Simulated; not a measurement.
# Angle-resolved view of trilayer T-NiO2, part 4 of 5

Aim: the bands that angle-resolved photoemission would see on trilayer T-NiO2, and the vacuum level.

DFT, PBEsol+U, plane-wave PAW, default files, scalar-relativistic (the session's first sound run).

So far, gap on the k-mesh (eV): step 3 (relaxation) 1.37.

## (4) Layer-resolved bands, DOS and potential (continued)

How the area divides among the shells (%):

| shell | 21.2 eV | 40.8 eV | 60 eV | 1486.7 eV | 8047.8 eV |
| --- | --- | --- | --- | --- | --- |
| O 2s | 0.0 | 9.3 | 12.1 | 45.8 | 77.3 |
| O 2p | 92.3 | 72.0 | 54.8 | 3.9 | 0.9 |
| Ni 4s | 0.0 | 0.2 | 0.2 | 2.2 | 12.6 |
| Ni 3d | 7.5 | 18.5 | 32.9 | 47.9 | 9.1 |

Cross sections used, in Mb an electron:

| shell | 21.2 eV | 40.8 eV | 60 eV | 1486.7 eV | 8047.8 eV |
| --- | --- | --- | --- | --- | --- |
| O 2s | - | 0.40 | 0.41 | 9.4e-4 | 7.3e-6 |
| O 2p | 2.7 | 1.6 | 0.89 | 6.3e-5 | 9.4e-8 |
| Ni 4s | 0.034 | 0.053 | 0.043 | 3.6e-4 | 9.4e-6 |
| Ni 3d | 0.56 | 1.1 | 1.1 | 6.8e-4 | 8.4e-7 |

Regions along c: top from 15.2 to 22.3 Å, middle from 10.9 to 15.2 Å.

The largest force component on a free atom is 0.059 eV/Å, a little over the usual target of 0.03 eV/Å. The starting moments died away, so the state found is non-magnetic.

## (5) With LDA

This step: DFT, LDA+U, plane-wave PAW, default files, scalar-relativistic.

The run is repeated with LDA on the same cell, to see how much the levels hang on the functional.

Input file input.yaml:

```yaml
crystal:
  lattice:
    - [2.7987818651, 3.0e-10, 0.0]
    - [-1.3993909328, 2.4238161947, 0.0]
    - [0.0, 0.0, 26.1396347013]
  atoms:
    - { symbol: O, position: [0.6666666667, 0.3333333333, 0.7010500762] }
    - { symbol: Ni, position: [0.0, 0.0, 0.6652057759], spin: 1.0 }
    - { symbol: O, position: [0.3333333333, 0.6666666667, 0.6294926125] }
    - { symbol: O, position: [0.6666666667, 0.3333333333, 0.5357197952] }
    - { symbol: Ni, position: [0.0, 0.0, 0.5], spin: 1.0 }
    - { symbol: O, position: [0.3333333333, 0.6666666667, 0.4642802048] }
    - { symbol: O, position: [0.6666666667, 0.3333333333, 0.3705073875] }
    - { symbol: Ni, position: [0.0, 0.0, 0.3347942241], spin: 1.0 }
    - { symbol: O, position: [0.3333333333, 0.6666666667, 0.2989499238] }
magnetization:
  spin_polarized: true
kpoints:
  mp_grid: { grid: [12, 12, 1] }
scf:
  occupations: { method: fermi_dirac, width: 0.02 }
  n_extra_bands: 9
hamiltonian:
  xc: lda
  pseudopotentials: { kind: paw }
  hubbard: [{ species: Ni, l: d, u_eff: 6.2 }]
output:
  forces: true
  write_potential: true
  volumetric_format: []
  eigenstates:
    kpoints:
      - [0.33333333, 0.33333333, 0.0]
      - [0.31666667, 0.31666667, 0.0]
      - [0.3, 0.3, 0.0]
      - [0.28333333, 0.28333333, 0.0]
      - [0.26666667, 0.26666667, 0.0]
      - [0.25, 0.25, 0.0]
      # [... 40 more points ...]
      - [0.36666667, 0.26666667, 0.0]
      - [0.35, 0.3, 0.0]
    e_range: [-8.0, 6.0]
    unfold:
      supercell_matrix: [[1, 0, 0], [0, 1, 0], [0, 0, 1]]
      layers:
        axis: 3
        edges: [0.145925, 0.417393, 0.417493, 0.582506, 0.582606, 0.854074]
```

Run with:

```
$ dft run input.yaml --threads 8 --pin off --max-ram 20480MiB --backend cpu --events-out ev --progress --plain --runs-dir out
```

Numbers of over 12 decimals in the logs are rounded to 6 here.

Output:

```text
[...]
Crystal: 9 atoms, lattice volume = 177.324 Å³
Basis set: ecut = 420 eV, 3495 PW (Γ)
Bands: 54, of which v1, the nominal top of the filled ones, is band 45 counted from 1 (44 counted from 0)
Symmetry: 12 space group operations
[...]
k-points: 19 of 144
[...]
Starting moments: Σ|m| = 3 μB on 3 of 9 sites
[...]
SCF iter   1: F=—  HF=-20630.185107 eV  |F-HF|=—  |Δ(HF+E_count)|=         —  Δρ=6.35e-2 (↑6.35e-2 ↓5.26e-2)  dr2=7.39e0  dr2_m=2.18e0  M=0.124 μB ∫|m|=1.981 μB  β_m=0.30  ethr=3.10e-3  ⟨swp⟩=9.0  Hψ=8868  notcnv=0
[...]
SCF iter  29: F=-20633.183361 eV  HF=-20633.183361 eV  |F-HF|=2.55e-11  |Δ(HF+E_count)|=  3.02e-10  Δρ=3.06e-7 (↑2.70e-7 ↓3.06e-7)  dr2=3.96e-10  dr2_m=7.44e-11  M=0.000 μB ∫|m|=0.000 μB  ethr=1.00e-12  ⟨swp⟩=5.9  Hψ=11640  notcnv=0
SCF 1 converged in 29 iterations: F = -20633.183361 eV  dr2 = 3.96e-10
[...]
SCF converged after 29 iterations
Magnetization: 0.0000 μB (45.0000 up, 45.0000 down)
Absolute magnetization: 0.0001 μB (∫|ρ↑−ρ↓|, with the PAW one-centre terms)
[...]
Per-site moments (μB) at R_I (Å): [(-8.513891683244807e-6, 0.770497), (1.6122623771853864e-5, 0.769789), (-6.3894067857744114e-6, 0.769789), (-5.465565892093144e-6, 0.769825), (1.1633949181536465e-5, 0.769825), (-5.4655658921146e-6, 0.769825), (-6.3894067857677826e-6, 0.769789), (1.612262377183451e-5, 0.769789), (-8.513891683240962e-6, 0.770497)]
Free energy (F): -20633.183361 eV
[...]
Internal energy: -20633.183361 eV  (E = F + TS)
E sigma→0 (E₀):  -20633.183361 eV
Fermi energy:    -0.006239 eV
[...]
--- Forces (eV/Å), atoms counted from 1 ---
  atom   1  O     -0.00000000    -0.00000000    -0.45302267
  atom   2  Ni     0.00000000     0.00000000     0.03953481
  atom   3  O     -0.00000000     0.00000000     0.37625669
  atom   4  O     -0.00000000    -0.00000000    -0.36056167
  atom   5  Ni    -0.00000000    -0.00000000     0.00000000
  atom   6  O      0.00000000     0.00000000     0.36056167
  atom   7  O      0.00000000    -0.00000000    -0.37625669
  atom   8  Ni     0.00000000    -0.00000000    -0.03953481
  atom   9  O      0.00000000     0.00000000     0.45302267
  max |Σ_I F_I| component: 1.67e-16 eV/Å
--- Band table (eV; the first three rows and the last of 38) ---
  k-point 0 ↑: bands = [... 41 lower, -1.3355, -1.3355, -1.1732, -0.8730, 1.9133, 1.9133, 1.9476, 1.9476, ... 5 higher]
  k-point 1 ↑: bands = [... 41 lower, -1.3647, -1.3414, -0.9497, -0.7620, 1.6926, 1.7152, 1.7379, 1.8665, ... 5 higher]
  k-point 2 ↑: bands = [... 41 lower, -1.3513, -1.3269, -0.8762, -0.6723, 1.1600, 1.1863, 1.2416, 1.7721, ... 5 higher]
  k-point 18 ↓: bands = [... 41 lower, -2.2356, -2.2356, -2.1268, -2.1268, 1.0343, 1.0343, 1.2075, 1.2075, ... 5 higher]
Occupation matrices written to <dir>
```

It took 18 s on 8 threads of Arm Neoverse V1, shared host; peak memory 1.1 GiB.

This step gave:

* free energy: -20633.1834 eV
* Fermi energy: -0.006239 eV
* gap on the k-mesh: 1.319 eV
* ionisation potential, upper face: 8.685 eV
* upper vacuum level less the lowest empty level (Kohn–Sham affinity): 7.432 eV
* ionisation potential, lower face: 8.685 eV
* gap on the path: 1.253 eV

A(k,E), total, spin up over k along the path and E. Zero: valence-band maximum.

Ten even steps from '0' (0.0 eV⁻¹) to '9' (9.3 eV⁻¹), each cell a mean:
```
000000000000000000000000000000
000000000000000000000000000000
000000000000000000000000000000
000000000000000000000000000000
000000000000000000000000000000
000000000011211000000000000000
111111234577667544444444443211
666666544310001243223444445666
000001110000000001221000000000
000000000000000000000000000000
000001223332223332210000000000
001333356779997776432210000000
443225664455455445764333345554
544564113322222342237765543345
444322331000000012344555532244
445543100000000000000134578754
986544333567776531101345678889
235654345421112367778766543322
433346762100000114688877643334
111234445556665565421000134211
765433346666666664210000001257
122222111111221111233210013321
```
Columns: k along the path (Å⁻¹) from 0 to 3.54; rows upwards: E (eV) from -7.03 to 6.37.

Peaks of A(k,E) at the labelled points: for each region the eleven nearest the zero at most, each over 6 % of that point's highest, and the highest may be left out; weight and spread sum the levels within three half widths or 0.3 eV, so near peaks share levels. Peaks of the spectral function, the first 40 of 78 rows:

| point | weight on | E (eV) | A (1/eV) | weight near the peak | rms spread of levels (eV) |
| --- | --- | --- | --- | --- | --- |
| K | total | -6.27 | 22.56 | 12 | 0.059 |
| K | total | -4.85 | 10.13 | 6 | 0.105 |
| K | total | -3.87 | 16.95 | 14 | 0.178 |
| K | total | -3.49 | 22.88 | 18 | 0.197 |
| K | total | -2.41 | 9.519 | 6 | 0.14 |
| K | total | -1.55 | 19.72 | 12 | 0.096 |
| K | total | 1.89 | 16.09 | 12 | 0.138 |
| K | top | -6.25 | 7.804 | 4 | 0.051 |
| K | top | -4.85 | 3.678 | 2 | 0.091 |
| K | top | -3.85 | 5.609 | 4.894 | 0.184 |
| K | top | -3.47 | 8.025 | 6 | 0.196 |
| K | top | -2.41 | 3.559 | 2 | 0.121 |
| K | top | -1.55 | 7.096 | 4 | 0.084 |
| K | top | 1.89 | 6.125 | 4 | 0.12 |
| K | middle | -6.29 | 7.103 | 4 | 0.071 |
| K | middle | -4.97 | 3.169 | 2 | 0.128 |
| K | middle | -4.75 | 2.892 | 2 | 0.128 |
| K | middle | -3.87 | 5.732 | 4.212 | 0.154 |
| K | middle | -3.57 | 7.21 | 6 | 0.2 |
| K | middle | -2.59 | 3.044 | 1.999 | 0.171 |
| K | middle | -2.27 | 3.021 | 1.999 | 0.171 |
| K | middle | -1.67 | 6.09 | 3.999 | 0.116 |
| K | middle | -1.49 | 5.569 | 3.999 | 0.116 |
| K | middle | 1.73 | 5.003 | 3.999 | 0.168 |
| K | middle | 2.03 | 4.946 | 3.999 | 0.168 |
| Γ | total | -6.63 | 6.507 | 4 | 0.138 |
| Γ | total | -6.35 | 8.108 | 6 | 0.222 |
| Γ | total | -5.81 | 26.83 | 14 | 0.104 |
| Γ | total | -3.79 | 25.77 | 12 | 0.005 |
| Γ | total | -1.69 | 6.768 | 4 | 0.121 |
| Γ | total | -1.49 | 7.443 | 4 | 0.121 |
| Γ | total | -0.69 | 28.54 | 18 | 0.164 |
| Γ | total | 2.63 | 24.82 | 12 | 0.025 |
| Γ | top | -6.35 | 3.201 | 2 | 0.193 |
| Γ | top | -5.81 | 8.933 | 4.537 | 0.098 |
| Γ | top | -3.79 | 8.598 | 4 | 0.002 |
| Γ | top | -1.47 | 2.082 | 2.98 | 0.285 |
| Γ | top | -1.01 | 5.961 | 5.997 | 0.164 |
| Γ | top | -0.67 | 9.64 | 6.519 | 0.177 |
| Γ | top | 2.63 | 8.344 | 4 | 0.022 |

From the valence-band maximum. Planar mean, electrostatic potential against z:

| z (Å) | planar mean, electrostatic potential (eV) |
| --- | --- |
| 0 | 8.69 |
| 1 | 8.69 |
| 2 | 8.69 |
| 3 | 8.69 |
| 4 | 8.69 |
| 5 | 8.68 |
| 6 | 8.65 |
| 7 | 7.25 |
| 8 | -8.52 |
| 9 | -14.2 |
| 10 | -1.08 |
| 11 | 8.08 |
| 12 | -4.36 |
| 13 | -15.5 |
| 14 | -6.36 |
| 15 | 7.85 |
| 16 | 1.81 |
| 17 | -13.0 |
| 18 | -10.3 |
| 19 | 6.02 |
| 20 | 8.63 |
| 21 | 8.68 |
| 22 | 8.69 |
| 23 | 8.69 |
| 24 | 8.69 |
| 25 | 8.69 |

Levels are drawn here with a half width of 0.15 eV, so heights of A(k,E) don't compare between steps with other widths.

The two runs compared:

| quantity | this run | base run | difference |
| --- | --- | --- | --- |
| ionisation potential, upper face (eV) | 8.6854 | 8.3764 | 0.309 |
| upper vacuum level less the lowest empty level (Kohn–Sham affinity) (eV) | 7.4324 | 7.0734 | 0.359 |
| gap on the path (eV) | 1.253 | 1.303 | -0.0500 |
| gap on the k-mesh (eV) | 1.3189 | 1.3664 | -0.0475 |

The two runs differ clearly in the upper vacuum level less the lowest empty level (Kohn–Sham affinity): 7.43 eV against 7.07 eV.

## (6) Constant-energy maps

This step: DFT, PBEsol+U, plane-wave PAW, default files, scalar-relativistic.

Analysers record intensity over the zone at fixed energy, so the same weights are taken on a square grid of wave vectors.

input.yaml: that of step 5 with these lines changed.

```diff
@@ -23,3 +23,3 @@
 hamiltonian:
-  xc: lda
+  xc: pbesol
   pseudopotentials: { kind: paw }
@@ -32,12 +32,12 @@
     kpoints:
-      - [0.33333333, 0.33333333, 0.0]
-      - [0.31666667, 0.31666667, 0.0]
-      - [0.3, 0.3, 0.0]
-      - [0.28333333, 0.28333333, 0.0]
-      - [0.26666667, 0.26666667, 0.0]
-      - [0.25, 0.25, 0.0]
-      # [... 40 more points ...]
-      - [0.36666667, 0.26666667, 0.0]
-      - [0.35, 0.3, 0.0]
-    e_range: [-8.0, 6.0]
+      - [0.284178, -0.262009, 0.0]
+      - [0.3438298, -0.291835, 0.0]
+      - [0.4034816, -0.3216609, 0.0]
+      - [0.4631335, -0.3514868, 0.0]
+      - [-0.4772147, -0.3813127, 0.0]
+      - [-0.4175629, -0.4111386, 0.0]
+      # [... 161 more points ...]
+      - [-0.0596518, 0.0298259, 0.0]
+      - [0.0, 0.0, 0.0]
+    e_range: [-3.0, 1.5]
     unfold:
```

Output:

```text
[...]
Crystal: 9 atoms, lattice volume = 177.324 Å³
Basis set: ecut = 420 eV, 3495 PW (Γ), exchange–correlation on 40×40×360 points (8 copies of the dense FFT grid, shifted against one another)
Bands: 54, of which v1, the nominal top of the filled ones, is band 45 counted from 1 (44 counted from 0)
Symmetry: 12 space group operations
[...]
k-points: 19 of 144
[...]
Starting moments: Σ|m| = 3 μB on 3 of 9 sites
[...]
SCF iter   1: F=—  HF=-20758.429285 eV  |F-HF|=—  |Δ(HF+E_count)|=         —  Δρ=6.26e-2 (↑6.26e-2 ↓5.29e-2)  dr2=7.72e0  dr2_m=2.07e0  M=0.174 μB ∫|m|=2.026 μB  β_m=0.30  ethr=3.10e-3  ⟨swp⟩=8.9  Hψ=8809  notcnv=0
[...]
SCF iter  30: F=-20761.736140 eV  HF=-20761.736140 eV  |F-HF|=4.91e-10  |Δ(HF+E_count)|=  1.13e-10  Δρ=3.26e-7 (↑3.19e-7 ↓3.26e-7)  dr2=4.75e-10  dr2_m=7.14e-11  M=0.000 μB ∫|m|=0.000 μB  ethr=1.73e-12  ⟨swp⟩=7.6  Hψ=13444  notcnv=0
SCF 1 converged in 30 iterations: F = -20761.736140 eV  dr2 = 4.75e-10
[...]
SCF converged after 30 iterations
Magnetization: 0.0000 μB (45.0000 up, 45.0000 down)
Absolute magnetization: 0.0001 μB (∫|ρ↑−ρ↓|, with the PAW one-centre terms)
[...]
Per-site moments (μB) at R_I (Å): [(3.3492152840182773e-6, 0.770497), (-7.510331685515328e-6, 0.769789), (3.4796651711778573e-6, 0.769789), (2.976408269557182e-6, 0.769825), (-6.475298110159019e-6, 0.769825), (2.9764082695531776e-6, 0.769825), (3.4796651712243213e-6, 0.769789), (-7.510331685578046e-6, 0.769789), (3.3492152840171605e-6, 0.770497)]
Free energy (F): -20761.736140 eV
[...]
Internal energy: -20761.736140 eV  (E = F + TS)
E sigma→0 (E₀):  -20761.736140 eV
Fermi energy:    0.313288 eV
[...]
--- Forces (eV/Å), atoms counted from 1 ---
  atom   1  O      0.00000000    -0.00000000     0.02036428
  atom   2  Ni     0.00000000     0.00000000     0.05871589
  atom   3  O     -0.00000000     0.00000000     0.00654261
  atom   4  O      0.00000000    -0.00000000     0.00728426
  atom   5  Ni    -0.00000000     0.00000000     0.00000000
  atom   6  O      0.00000000     0.00000000    -0.00728426
  atom   7  O     -0.00000000    -0.00000000    -0.00654261
  atom   8  Ni     0.00000000    -0.00000000    -0.05871589
  atom   9  O     -0.00000000     0.00000000    -0.02036428
  max |Σ_I F_I| component: 2.78e-17 eV/Å
--- Band table (eV; the first three rows and the last of 38) ---
  k-point 0 ↑: bands = [... 41 lower, -1.0307, -1.0307, -0.9070, -0.5779, 2.2495, 2.2495, 2.2832, 2.2832, ... 5 higher]
  k-point 1 ↑: bands = [... 41 lower, -1.0617, -1.0387, -0.6712, -0.4669, 2.0288, 2.0504, 2.0723, 2.2035, ... 5 higher]
  k-point 2 ↑: bands = [... 41 lower, -1.0617, -1.0297, -0.5896, -0.3765, 1.4954, 1.5231, 1.5792, 2.1110, ... 5 higher]
  k-point 18 ↓: bands = [... 41 lower, -1.9722, -1.9722, -1.8661, -1.8661, 1.3800, 1.3800, 1.5487, 1.5487, ... 5 higher]
Occupation matrices written to <dir>
```

It took 34 s on 8 threads; peak memory 2.3 GiB; 4.4 min of CPU time.

Numbers from this step:

| Quantity | Value |
| --- | --- |
| free energy | -20761.7361 eV |
| Fermi energy | 0.3133 eV |
| gap on the k-mesh | 1.366 eV |
| ionisation potential, upper face | 8.388 eV |
| upper vacuum level less the lowest empty level (Kohn–Sham affinity) | 7.022 eV |
| ionisation potential, lower face | 8.388 eV |

A(k, E = -0.30 eV), top over kx and ky. Zero: valence-band maximum; centre [0, 0, 0]; axes [1, 0, 0], [0, 1, 0].

Values in eV⁻¹, 12 rows by 16 columns, each cell a mean:
```
2.52 1.16 0.23 0.13 0.14 0.21 0.25 0.22 0.22 0.25 0.21 0.14 0.13 0.23 1.16 2.52
3.21 2.02 0.34 0.14 0.11 0.13 0.13 0.12 0.12 0.13 0.13 0.11 0.14 0.34 2.02 3.21
2.07 0.80 0.18 0.13 0.17 0.39 0.60 0.54 0.54 0.60 0.39 0.17 0.13 0.18 0.80 2.07
1.05 0.23 0.11 0.14 0.45 2.02 2.97 2.49 2.49 2.97 2.02 0.45 0.14 0.11 0.23 1.05
0.29 0.14 0.13 0.32 1.36 2.65 2.54 2.29 2.29 2.54 2.65 1.36 0.32 0.13 0.14 0.29
0.13 0.12 0.22 1.06 2.85 2.63 2.12 2.37 2.37 2.12 2.63 2.85 1.06 0.22 0.12 0.13
0.13 0.12 0.22 1.06 2.85 2.63 2.12 2.37 2.37 2.12 2.63 2.85 1.06 0.22 0.12 0.13
0.29 0.14 0.13 0.32 1.36 2.65 2.54 2.29 2.29 2.54 2.65 1.36 0.32 0.13 0.14 0.29
1.05 0.23 0.11 0.14 0.45 2.02 2.97 2.49 2.49 2.97 2.02 0.45 0.14 0.11 0.23 1.05
2.07 0.80 0.18 0.13 0.17 0.39 0.60 0.54 0.54 0.60 0.39 0.17 0.13 0.18 0.80 2.07
3.21 2.02 0.34 0.14 0.11 0.13 0.13 0.12 0.12 0.13 0.13 0.11 0.14 0.34 2.02 3.21
2.52 1.16 0.23 0.13 0.14 0.21 0.25 0.22 0.22 0.25 0.21 0.14 0.13 0.23 1.16 2.52
```
Columns: kx (Å⁻¹) from -1.61 to 1.61; rows upwards: ky (Å⁻¹) from -1.61 to 1.61.

A(k, E = -0.80 eV), top over kx and ky. Zero: valence-band maximum; centre [0, 0, 0]; axes [1, 0, 0], [0, 1, 0].

Values in eV⁻¹, 12 rows by 16 columns, each cell a mean:
```
2.17 2.66 2.33 0.54 0.74 2.13 2.53 1.71 1.71 2.53 2.13 0.74 0.54 2.33 2.66 2.17
2.62 1.54 2.91 0.75 0.27 0.47 0.63 0.60 0.60 0.63 0.47 0.27 0.75 2.91 1.54 2.62
2.17 2.53 1.76 0.52 1.44 2.80 2.59 2.81 2.81 2.59 2.80 1.44 0.52 1.76 2.53 2.17
2.71 1.90 0.52 0.99 2.55 1.76 1.73 2.87 2.87 1.73 1.76 2.55 0.99 0.52 1.90 2.71
2.50 0.81 0.80 2.10 2.52 3.12 6.07 7.30 7.30 6.07 3.12 2.52 2.10 0.80 0.81 2.50
0.50 0.39 2.22 2.59 1.88 5.72 7.67 6.70 6.70 7.67 5.72 1.88 2.59 2.22 0.39 0.50
0.50 0.39 2.22 2.59 1.88 5.72 7.67 6.70 6.70 7.67 5.72 1.88 2.59 2.22 0.39 0.50
2.50 0.81 0.80 2.10 2.52 3.12 6.07 7.30 7.30 6.07 3.12 2.52 2.10 0.80 0.81 2.50
2.71 1.90 0.52 0.99 2.55 1.76 1.73 2.87 2.87 1.73 1.76 2.55 0.99 0.52 1.90 2.71
2.17 2.53 1.76 0.52 1.44 2.80 2.59 2.81 2.81 2.59 2.80 1.44 0.52 1.76 2.53 2.17
2.62 1.54 2.91 0.75 0.27 0.47 0.63 0.60 0.60 0.63 0.47 0.27 0.75 2.91 1.54 2.62
2.17 2.66 2.33 0.54 0.74 2.13 2.53 1.71 1.71 2.53 2.13 0.74 0.54 2.33 2.66 2.17
```
Columns: kx (Å⁻¹) from -1.61 to 1.61; rows upwards: ky (Å⁻¹) from -1.61 to 1.61.

Levels are drawn here with a half width of 0.1 eV, so heights of A(k,E) don't compare between steps with other widths.

In the map at -0.30 eV the intensity peaks 0.67 Å⁻¹ from the map's centre (the map runs past the first zone), and 33 % of the points pass 30 % of that peak; the grid step of 0.13 Å⁻¹ is coarse against sharp contours.

(Part 4 of 5 ends here.)

[Logs are printed without paths, hosts, clocks, repeated set-up lines and the standing remarks that a program may print on its own settings, such as how far it seeks lower states.]

[Hosts, paths, dates, database ids (printed as entryN), source tags and the programs' standing remarks are cut or masked in the printed files.]

[Maps of the electrostatic potential energy from the program leave out the sawtooth potential of an applied field or a dipole correction, so their vacuum need not be flat; work functions include it.]
